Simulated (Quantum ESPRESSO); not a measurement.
# SrO (Fm-3m): converging a phonon run, part 2 of 7

Which settings are enough for the phonons of SrO (Fm-3m)?

Quantum ESPRESSO 7.5; DFT LDA, scalar-relativistic, plane waves, GBRV ultrasoft pseudopotentials.

So far. Step 2 (A probe with smearing): A gap of 3.2 eV opens on this mesh, so the crystal is taken as an insulator; the start stands at -3.7 GPa. Step 4 (Ground state): The cell stands at 0.019 GPa, close enough for phonons. The relaxed cell has a = 5.066 Å (conventional setting).

The database entry behind the starting cell differs from later determinations by our own check (about 0.5 % short), so it need not match the best structure at ambient conditions.

### 6. Response at one wavevector, cutoff 16 Ry

ph.in reads:

```
phonons
&inputph
   prefix = 'x'
   outdir = './tmp'
   fildyn = 's.dyn'
   tr2_ph = 1.0d-18
/
-1.000000000428 0.000000000000 0.000000000000
```

On the command line:

```
OMP_NUM_THREADS=1 mpirun -n 4 ph.x -nk 4 -in ph.in > ph.out
```

The log of the run:

```text
[banners, grids, parts of the stress and lines that vanish by symmetry left out]
[banner, memory and clock lines left out]
Program PHONON v.7.5

     ./tmp/x.save/

     IMPORTANT: XC functional enforced from input :
     Exchange-correlation= PZ
                           (   1   1   0   0   0   0   0)
     Any further DFT definition will be discarded
     Please, verify this is what you really want

     G-vector sticks info

     Check: negative core charge=   -0.000108

     negative rho (up, down):  5.998E-02 0.000E+00
     Reading collected, re-writing distributed wavefunctions in ./tmp/

     Number and degeneracy of irreps per q-point
       N         xq(1)         xq(2)         xq(3)   N irreps
       1  -1.000000000   0.000000000   0.000000000       4
        1   1   2   2

     Calculation of q =   -1.0000000   0.0000000   0.0000000

     G-vector sticks info

     Title:
     phonons

     bravais-lattice index     =            2
     lattice parameter (alat)  =       9.5726  a.u.
     unit-cell volume          =     219.2943 (a.u.)^3
     number of atoms/cell      =            2
     number of atomic types    =            2
     number of electrons       =        16.00
     number of Kohn-Sham states=           10
     kinetic-energy cutoff     =      16.0000  Ry
     charge density cutoff     =      96.0000  Ry
     Exchange-correlation= PZ
                           (   1   1   0   0   0   0   0)

     celldm(1)=   9.572583  celldm(2)=   0.000000  celldm(3)=   0.000000
     celldm(4)=   0.000000  celldm(5)=   0.000000  celldm(6)=   0.000000

     crystal axes: (cart. coord. in units of alat)
               a(1) = (  -0.500000   0.000000   0.500000 )
               a(2) = (   0.000000   0.500000   0.500000 )
               a(3) = (  -0.500000   0.500000   0.000000 )

     reciprocal axes: (cart. coord. in units 2 pi/alat)
               b(1) = ( -1.000000 -1.000000  1.000000 )
               b(2) = (  1.000000  1.000000  1.000000 )
               b(3) = ( -1.000000  1.000000 -1.000000 )

     PseudoPot. # 1 for Sr read from file:
     ./pseudo/Sr.upf
     Pseudo is Ultrasoft + core correction, Zval = 10.0
     Using radial grid of  883 points,  6 beta functions with:
                l(1) =   0
                l(2) =   0
                l(3) =   1
                l(4) =   1
                l(5) =   2
                l(6) =   2
     Q(r) pseudized with  6 coefficients,  rinner =    1.400   1.400   1.400
                                                       1.400   1.400

     PseudoPot. # 2 for O  read from file:
     ./pseudo/O.upf
     Pseudo is Ultrasoft + core correction, Zval =  6.0
     Using radial grid of  737 points,  5 beta functions with:
                l(1) =   0
                l(2) =   0
                l(3) =   1
                l(4) =   1
                l(5) =   2
     Q(r) pseudized with  8 coefficients,  rinner =    0.900   0.900   0.900
                                                       0.900   0.900

     atomic species   valence    mass     pseudopotential
     Sr               10.00    87.62000     Sr( 1.00)
     O                 6.00    15.99900     O ( 1.00)

     48 Sym. Ops., with inversion, found

   Cartesian axes

     site n.     atom                  positions (alat units)
         1        Sr     tau(   1) = (  -0.5000000   0.5000000   0.5000000  )
         2        O      tau(   2) = (   0.0000000   0.0000000   0.0000000  )

     number of k points=   118

     Number of k-points >= 100: set verbosity='high' to print them.

     Dense  grid:     3479 G-vectors     FFT dimensions: (  24,  24,  24)

     Smooth grid:     1917 G-vectors     FFT dimensions: (  18,  18,  18)

     Check: negative core charge=   -0.000108

     The potential is recalculated from file :
     .x.save/charge-density

     negative rho (up, down):  5.998E-02 0.000E+00
     Starting wfcs are   17 atomic wfcs

     Band Structure Calculation
     Davidson diagonalization with overlap

     ethr =  6.25E-11,  avg # of iterations = 13.6

     End of band structure calculation

     Number of k-points >= 100: set verbosity='high' to print the bands.

     highest occupied, lowest unoccupied level (ev):     8.3414   11.4055

     Writing config to output data dir .x.save/ :
     XML data file

     phonons

     bravais-lattice index     =            2
     lattice parameter (alat)  =       9.5726  a.u.
     unit-cell volume          =     219.2943 (a.u.)^3
     number of atoms/cell      =            2
     number of atomic types    =            2
     kinetic-energy cut-off    =      16.0000  Ry
     charge density cut-off    =      96.0000  Ry
     convergence threshold     =      1.0E-18
     beta                      =       0.7000
     number of iterations used =            4
     Exchange-correlation= PZ
                           (   1   1   0   0   0   0   0)

     celldm(1)=    9.57258  celldm(2)=    0.00000  celldm(3)=    0.00000
     celldm(4)=    0.00000  celldm(5)=    0.00000  celldm(6)=    0.00000

     crystal axes: (cart. coord. in units of alat)
               a(1) = ( -0.5000  0.0000  0.5000 )
               a(2) = (  0.0000  0.5000  0.5000 )
               a(3) = ( -0.5000  0.5000  0.0000 )

     reciprocal axes: (cart. coord. in units 2 pi/alat)
               b(1) = ( -1.0000 -1.0000  1.0000 )
               b(2) = (  1.0000  1.0000  1.0000 )
               b(3) = ( -1.0000  1.0000 -1.0000 )

     Atoms inside the unit cell:

     Cartesian axes

     site n.  atom      mass           positions (alat units)
        1  Sr     87.6200   tau(    1) = (   -0.50000    0.50000    0.50000  )
        2  O      15.9990   tau(    2) = (    0.00000    0.00000    0.00000  )

     Computing dynamical matrix for
                    q = (  -1.0000000   0.0000000   0.0000000 )

     17 Sym.Ops. (with q -> -q+G )

     G cutoff =  222.8280  (   3479 G-vectors)     FFT grid: ( 24, 24, 24)
     G cutoff =  148.5520  (   1917 G-vectors)  smooth grid: ( 18, 18, 18)
     number of k points=   118

     PseudoPot. # 1 for Sr read from file:
     ./pseudo/Sr.upf
     Pseudo is Ultrasoft + core correction, Zval = 10.0
     Using radial grid of  883 points,  6 beta functions with:
                l(1) =   0
                l(2) =   0
                l(3) =   1
                l(4) =   1
                l(5) =   2
                l(6) =   2
     Q(r) pseudized with  6 coefficients,  rinner =    1.400   1.400   1.400
                                                       1.400   1.400

     PseudoPot. # 2 for O  read from file:
     ./pseudo/O.upf
     Pseudo is Ultrasoft + core correction, Zval =  6.0
     Using radial grid of  737 points,  5 beta functions with:
                l(1) =   0
                l(2) =   0
                l(3) =   1
                l(4) =   1
                l(5) =   2
     Q(r) pseudized with  8 coefficients,  rinner =    0.900   0.900   0.900
                                                       0.900   0.900

     Mode symmetry, D_4h(4/mmm) point group:

     Atomic displacements:
     There are    4 irreducible representations

     Representation     1      1 modes -  To be done

     Representation     2      1 modes -  To be done

     Representation     3      2 modes -  To be done

     Representation     4      2 modes -  To be done

     Message from routine init_vloc:
     Interpolation table for Vloc re-allocated

     Alpha used in Ewald sum =   0.9000

     negative rho (up, down):  5.998E-02 0.000E+00

     Representation #   1 mode #   1

     Self-consistent Calculation

      iter #   1   av.it.:   6.2
      thresh= 1.000E-02 alpha_mix =  0.700 |ddv_scf|^2 =  2.203E-04

      iter #   2   av.it.:   8.3
      thresh= 1.484E-03 alpha_mix =  0.700 |ddv_scf|^2 =  1.451E-04

      iter #   3   av.it.:   7.6
      thresh= 1.205E-03 alpha_mix =  0.700 |ddv_scf|^2 =  4.412E-08

      iter #   4   av.it.:   8.2
      thresh= 2.101E-05 alpha_mix =  0.700 |ddv_scf|^2 =  1.535E-09

      iter #   5   av.it.:   7.8
      thresh= 3.918E-06 alpha_mix =  0.700 |ddv_scf|^2 =  2.411E-12

      iter #   6   av.it.:   8.6
      thresh= 1.553E-07 alpha_mix =  0.700 |ddv_scf|^2 =  6.914E-15

      iter #   7   av.it.:   8.3
      thresh= 8.315E-09 alpha_mix =  0.700 |ddv_scf|^2 =  1.921E-16

      iter #   8   av.it.:   8.8
      thresh= 1.386E-09 alpha_mix =  0.700 |ddv_scf|^2 =  1.467E-19

     End of self-consistent calculation

     Convergence has been achieved

     Representation #   2 mode #   2

     Self-consistent Calculation

      iter #   1   av.it.:   6.7
      thresh= 1.000E-02 alpha_mix =  0.700 |ddv_scf|^2 =  3.343E-04

      iter #   2   av.it.:   8.3
      thresh= 1.828E-03 alpha_mix =  0.700 |ddv_scf|^2 =  2.375E-04

      iter #   3   av.it.:   7.6
      thresh= 1.541E-03 alpha_mix =  0.700 |ddv_scf|^2 =  3.204E-08

      iter #   4   av.it.:   8.4
      thresh= 1.790E-05 alpha_mix =  0.700 |ddv_scf|^2 =  4.488E-10

      iter #   5   av.it.:   8.7
      thresh= 2.119E-06 alpha_mix =  0.700 |ddv_scf|^2 =  2.604E-11

      iter #   6   av.it.:   7.7
      thresh= 5.103E-07 alpha_mix =  0.700 |ddv_scf|^2 =  7.619E-14

[...]
End of self-consistent calculation

     Convergence has been achieved

     Representation #   3 modes #   3   4

     Self-consistent Calculation

[...]
End of self-consistent calculation

     Convergence has been achieved

     Representation #   4 modes #   5   6

     Self-consistent Calculation

[...]
iter #   2   av.it.:   9.7
      thresh= 3.444E-04 alpha_mix =  0.700 |ddv_scf|^2 =  1.054E-06

      iter #   3   av.it.:   9.5
      thresh= 1.027E-04 alpha_mix =  0.700 |ddv_scf|^2 =  5.116E-09

      iter #   4   av.it.:   9.5
      thresh= 7.152E-06 alpha_mix =  0.700 |ddv_scf|^2 =  2.748E-11

      iter #   5   av.it.:   9.8
      thresh= 5.243E-07 alpha_mix =  0.700 |ddv_scf|^2 =  5.431E-14

      iter #   6   av.it.:   9.8
      thresh= 2.330E-08 alpha_mix =  0.700 |ddv_scf|^2 =  6.090E-16

      iter #   7   av.it.:   9.7
      thresh= 2.468E-09 alpha_mix =  0.700 |ddv_scf|^2 =  1.380E-17

      iter #   8   av.it.:  10.2
      thresh= 3.715E-10 alpha_mix =  0.700 |ddv_scf|^2 =  2.179E-20

     End of self-consistent calculation

     Convergence has been achieved

     Number of q in the star =    3
     List of q in the star:
          1  -1.000000000   0.000000000   0.000000000
          2   0.000000000   0.000000000  -1.000000000
          3   0.000000000  -1.000000000   0.000000000

     Diagonalizing the dynamical matrix

     q = (   -1.000000000   0.000000000   0.000000000 )

 **************************************************************************
     freq (    1) =       3.736364 [THz] =     124.631683 [cm-1]
     freq (    2) =       3.736364 [THz] =     124.631683 [cm-1]
     freq (    3) =       5.706626 [THz] =     190.352552 [cm-1]
     freq (    4) =       7.387155 [THz] =     246.408973 [cm-1]
     freq (    5) =       7.387155 [THz] =     246.408973 [cm-1]
     freq (    6) =      10.092754 [THz] =     336.658050 [cm-1]
 **************************************************************************

     Mode symmetry, D_4h(4/mmm) point group:

     freq (   1-   2) =        124.6  [cm-1]   --> E_u  X_5' M_5'
     freq (   3-   3) =        190.4  [cm-1]   --> A_2u X_4' M_4'
     freq (   4-   5) =        246.4  [cm-1]   --> E_u  X_5' M_5'
     freq (   6-   6) =        336.7  [cm-1]   --> A_2u X_4' M_4'
```

The job ended after 10 s (4 MPI ranks of Arm Neoverse V2, shared host; 41 s of CPU time).

### 7. Ground state, cutoff 22 Ry

scf.in reads:

```
&control
   calculation = 'scf'
   prefix = 'x'
   outdir = './tmp'
   pseudo_dir = './pseudo'
   tprnfor = .true.
   tstress = .true.
/
&system
   ibrav = 2
   celldm(1) = 9.57258288
   nat = 2
   ntyp = 2
   ecutwfc = 22.0
   ecutrho = 132.0
   occupations = 'fixed'
   nbnd = 10
/
&electrons
   conv_thr = 1.0d-12
   mixing_beta = 0.7
   electron_maxstep = 100
/
ATOMIC_SPECIES
 Sr     87.6200  Sr.upf
 O      15.9990  O.upf
ATOMIC_POSITIONS crystal
 Sr     0.500000000   0.500000000   0.500000000
 O      0.000000000   0.000000000   0.000000000
K_POINTS automatic
 8 8 8 0 0 0
```

On the command line:

```
OMP_NUM_THREADS=1 mpirun -n 4 pw.x -nk 4 -in scf.in > scf.out
```

The log of the run:

```text
[banners, grids, parts of the stress and lines that vanish by symmetry left out]
[banner, memory and clock lines left out]
Program PWSCF v.7.5

[...]
kinetic-energy cutoff     =      22.0000  Ry
     charge density cutoff     =     132.0000  Ry
     scf convergence threshold =      1.0E-12
[...]
Exchange-correlation= SLA  PZ   NOGX NOGC
                           (   1   1   0   0   0   0   0)
[...]
48 Sym. Ops., with inversion, found
[...]
number of k points=    29
[...]
End of self-consistent calculation
[...]
highest occupied, lowest unoccupied level (ev):     8.1610   11.2910
!    total energy              =    -102.64635726 Ry
[...]
convergence has been achieved in  19 iterations
[...]
atom    1 type  1   force =     0.00000000    0.00000000   -0.00000000
     atom    2 type  2   force =    -0.00000000   -0.00000000    0.00000000
     Total force =     0.000000     Total SCF correction =     0.000000
[...]
total   stress  (Ry/bohr**3)                   (kbar)     P=     -368.09
[...]
XML data file, charge density, pseudopotentials, collected wavefunctions
```

Run time: 2 s. Hardware: 4 MPI ranks.

### 8. Response at one wavevector, cutoff 22 Ry

It starts from a fresh copy of the ground state of step 7.

ph.in is that of step 6.

On the command line:

```
OMP_NUM_THREADS=1 mpirun -n 4 ph.x -nk 4 -in ph.in > ph.out
```

The log of the run:

```text
[banners, grids, parts of the stress and lines that vanish by symmetry left out]
[banner, memory and clock lines left out]
Program PHONON v.7.5

[...]
Exchange-correlation= PZ
                           (   1   1   0   0   0   0   0)
[...]
kinetic-energy cutoff     =      22.0000  Ry
     charge density cutoff     =     132.0000  Ry
     Exchange-correlation= PZ
                           (   1   1   0   0   0   0   0)
[...]
48 Sym. Ops., with inversion, found
[...]
number of k points=   118
[...]
End of band structure calculation
[...]
highest occupied, lowest unoccupied level (ev):     8.1610   11.2910
[...]
kinetic-energy cut-off    =      22.0000  Ry
     charge density cut-off    =     132.0000  Ry
     convergence threshold     =      1.0E-18
[...]
Exchange-correlation= PZ
                           (   1   1   0   0   0   0   0)
[...]
End of self-consistent calculation
     Convergence has been achieved
     Representation #   2 mode #   2
[...]
End of self-consistent calculation
     Convergence has been achieved
     Representation #   3 modes #   3   4
[...]
End of self-consistent calculation
     Convergence has been achieved
     Representation #   4 modes #   5   6
[...]
End of self-consistent calculation
     Convergence has been achieved
[...]
q = (   -1.000000000   0.000000000   0.000000000 )
[...]
freq (    1) =       3.734124 [THz] =     124.556969 [cm-1]
     freq (    2) =       3.734124 [THz] =     124.556969 [cm-1]
     freq (    3) =       5.972062 [THz] =     199.206556 [cm-1]
     freq (    4) =       7.093041 [THz] =     236.598390 [cm-1]
     freq (    5) =       7.093041 [THz] =     236.598390 [cm-1]
     freq (    6) =       8.723266 [THz] =     290.976838 [cm-1]
[...]
Mode symmetry, D_4h(4/mmm) point group:
     freq (   1-   2) =        124.6  [cm-1]   --> E_u  X_5' M_5'
     freq (   3-   3) =        199.2  [cm-1]   --> A_2u X_4' M_4'
     freq (   4-   5) =        236.6  [cm-1]   --> E_u  X_5' M_5'
     freq (   6-   6) =        291.0  [cm-1]   --> A_2u X_4' M_4'
```

The job ended after 17 s (4 MPI ranks; 69 s of CPU time).

### 9. Ground state, cutoff 29 Ry

Edit scf.in of step 7 so:

```diff
@@ -13,4 +13,4 @@
    ntyp = 2
-   ecutwfc = 22.0
-   ecutrho = 132.0
+   ecutwfc = 29.0
+   ecutrho = 174.0
    occupations = 'fixed'
```

On the command line:

```
OMP_NUM_THREADS=1 mpirun -n 4 pw.x -nk 4 -in scf.in > scf.out
```

The log of the run:

```text
[banners, grids, parts of the stress and lines that vanish by symmetry left out]
[banner, memory and clock lines left out]
Program PWSCF v.7.5

[...]
kinetic-energy cutoff     =      29.0000  Ry
     charge density cutoff     =     174.0000  Ry
     scf convergence threshold =      1.0E-12
[...]
Exchange-correlation= SLA  PZ   NOGX NOGC
                           (   1   1   0   0   0   0   0)
[...]
48 Sym. Ops., with inversion, found
[...]
number of k points=    29
[...]
End of self-consistent calculation
[...]
highest occupied, lowest unoccupied level (ev):     8.1499   11.2733
!    total energy              =    -102.76156072 Ry
[...]
convergence has been achieved in  25 iterations
[...]
atom    1 type  1   force =     0.00000000    0.00000000    0.00000000
     atom    2 type  2   force =    -0.00000000   -0.00000000   -0.00000000
     Total force =     0.000000     Total SCF correction =     0.000000
[...]
total   stress  (Ry/bohr**3)                   (kbar)     P=      -62.90
[...]
XML data file, charge density, pseudopotentials, collected wavefunctions
```

Run time: 2.7 s. Hardware: 4 MPI ranks; 10 s of CPU time.

### 10. Response at one wavevector, cutoff 29 Ry

It starts from a fresh copy of the ground state of step 9.

ph.in is that of step 8.

On the command line:

```
OMP_NUM_THREADS=1 mpirun -n 4 ph.x -nk 4 -in ph.in > ph.out
```

The log of the run:

```text
[banners, grids, parts of the stress and lines that vanish by symmetry left out]
[banner, memory and clock lines left out]
Program PHONON v.7.5

[...]
Exchange-correlation= PZ
                           (   1   1   0   0   0   0   0)
[...]
kinetic-energy cutoff     =      29.0000  Ry
     charge density cutoff     =     174.0000  Ry
     Exchange-correlation= PZ
                           (   1   1   0   0   0   0   0)
[...]
48 Sym. Ops., with inversion, found
[...]
number of k points=   118
[...]
End of band structure calculation
[...]
highest occupied, lowest unoccupied level (ev):     8.1499   11.2733
[...]
kinetic-energy cut-off    =      29.0000  Ry
     charge density cut-off    =     174.0000  Ry
     convergence threshold     =      1.0E-18
[...]
Exchange-correlation= PZ
                           (   1   1   0   0   0   0   0)
[...]
End of self-consistent calculation
     Convergence has been achieved
     Representation #   2 mode #   2
[...]
End of self-consistent calculation
     Convergence has been achieved
     Representation #   3 modes #   3   4
[...]
End of self-consistent calculation
     Convergence has been achieved
     Representation #   4 modes #   5   6
[...]
End of self-consistent calculation
     Convergence has been achieved
[...]
q = (   -1.000000000   0.000000000   0.000000000 )
[...]
freq (    1) =       3.765539 [THz] =     125.604874 [cm-1]
     freq (    2) =       3.765539 [THz] =     125.604874 [cm-1]
     freq (    3) =       5.929355 [THz] =     197.782004 [cm-1]
     freq (    4) =       7.234903 [THz] =     241.330372 [cm-1]
     freq (    5) =       7.234903 [THz] =     241.330372 [cm-1]
     freq (    6) =       9.265960 [THz] =     309.079171 [cm-1]
[...]
Mode symmetry, D_4h(4/mmm) point group:
     freq (   1-   2) =        125.6  [cm-1]   --> E_u  X_5' M_5'
     freq (   3-   3) =        197.8  [cm-1]   --> A_2u X_4' M_4'
     freq (   4-   5) =        241.3  [cm-1]   --> E_u  X_5' M_5'
     freq (   6-   6) =        309.1  [cm-1]   --> A_2u X_4' M_4'
```

Run time: 22 s. Hardware: 4 MPI ranks; 86 s of CPU time.

### 11. Ground state, cutoff 36 Ry

Edit scf.in of step 9 so:

```diff
@@ -13,4 +13,4 @@
    ntyp = 2
-   ecutwfc = 29.0
-   ecutrho = 174.0
+   ecutwfc = 36.0
+   ecutrho = 216.0
    occupations = 'fixed'
```

On the command line:

```
OMP_NUM_THREADS=1 mpirun -n 4 pw.x -nk 4 -in scf.in > scf.out
```

The log of the run:

```text
[banners, grids, parts of the stress and lines that vanish by symmetry left out]
[banner, memory and clock lines left out]
Program PWSCF v.7.5

[...]
kinetic-energy cutoff     =      36.0000  Ry
     charge density cutoff     =     216.0000  Ry
     scf convergence threshold =      1.0E-12
[...]
Exchange-correlation= SLA  PZ   NOGX NOGC
                           (   1   1   0   0   0   0   0)
[...]
48 Sym. Ops., with inversion, found
[...]
number of k points=    29
[...]
End of self-consistent calculation
[...]
highest occupied, lowest unoccupied level (ev):     8.1425   11.2717
!    total energy              =    -102.77443277 Ry
[...]
convergence has been achieved in  24 iterations
[...]
atom    1 type  1   force =    -0.00000000   -0.00000000   -0.00000000
     atom    2 type  2   force =    -0.00000000   -0.00000000   -0.00000000
     Total force =     0.000000     Total SCF correction =     0.000000
[...]
total   stress  (Ry/bohr**3)                   (kbar)     P=       -4.48
[...]
XML data file, charge density, pseudopotentials, collected wavefunctions
```

Wall time 3 s (4 MPI ranks).

(Continued in part 3 of 7.)

[Host names and launcher messages were left out of these logs when they were recorded.]

[Logs are printed without paths, hosts, clocks, repeated set-up lines and the standing remarks that a program may print on its own settings, such as how far it seeks lower states.]

[Hosts, paths, dates, database ids (printed as entryN), source tags and the programs' standing remarks are cut or masked in the printed files.]
